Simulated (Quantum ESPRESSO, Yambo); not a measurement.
An input for Yambo 5.3.0 (WS2 (Tungstenite)):

```
HF_and_locXC
gw0
dyson
ppa
em1d
rim_cut
RandQpts= 1000000
RandGvec= 1 RL
EXXRLvcs= 62 Ry
VXCRLvcs= 248 Ry
Chimod= "HARTREE"
% BndsRnXp
 1 | 101 |
%
NGsBlkXp= 5.5 Ry
% LongDrXp
 1 | 1 | 1 |
%
% GbndRnge
 1 | 101 |
%
DysSolver= "n"
ExtendOut
PPAPntXp= 27.21138 eV
% QPkrange
 1 | 14 | 24 | 29 |
%
GfnQPdb= "E < ./gw2/ndb.QP"
```

The database entry behind the starting cell differs from later determinations by our own check (an axis about 1.4 % long against later determinations), so it need not match the best structure at ambient conditions.

```sh
OMP_NUM_THREADS=2 mpirun -n 4 yambo -F gw3.in -J gw3,gw1_W -C gw3 > gw3.log
```

The stored states that it reads are on a 6×6×2 mesh. The structure is hexagonal, space group P6_3/mmc (No. 194). The conventional cell has a = 3.180 Å, b = 3.180 Å, c = 12.500 Å, α = 90.00°, β = 90.00°, γ = 120.00°. W has 6 S at 2.41 Å nearest. S has 3 W at 2.41 Å nearest. Farther neighbours and most contacts between anions are not listed.

Q: How long will it take on 4 MPI ranks of AMD EPYC 7R43, shared host, and how much memory?

It took 5.7 min; on shared hardware allow 2.8 min to 11 min. Peak host memory was 3.4 GiB.

The screening grows as filled bands × empty bands × pairs of k points, times the square of the screening basis for the matrix.

[Paths, hosts, dates, memory and timing lines, banners, echoed tables and standing remarks are left out of the program output.]

[Logs are printed without paths, hosts, clocks, repeated set-up lines and the standing remarks that a program may print on its own settings, such as how far it seeks lower states.]

[Runs of the session that timed out or met a known fault of the program may be left out.]

[Hosts, paths, dates, database ids (printed as entryN), source tags and the programs' standing remarks are cut or masked in the printed files.]

[This study's Quantum ESPRESSO runs used version 7.5.]
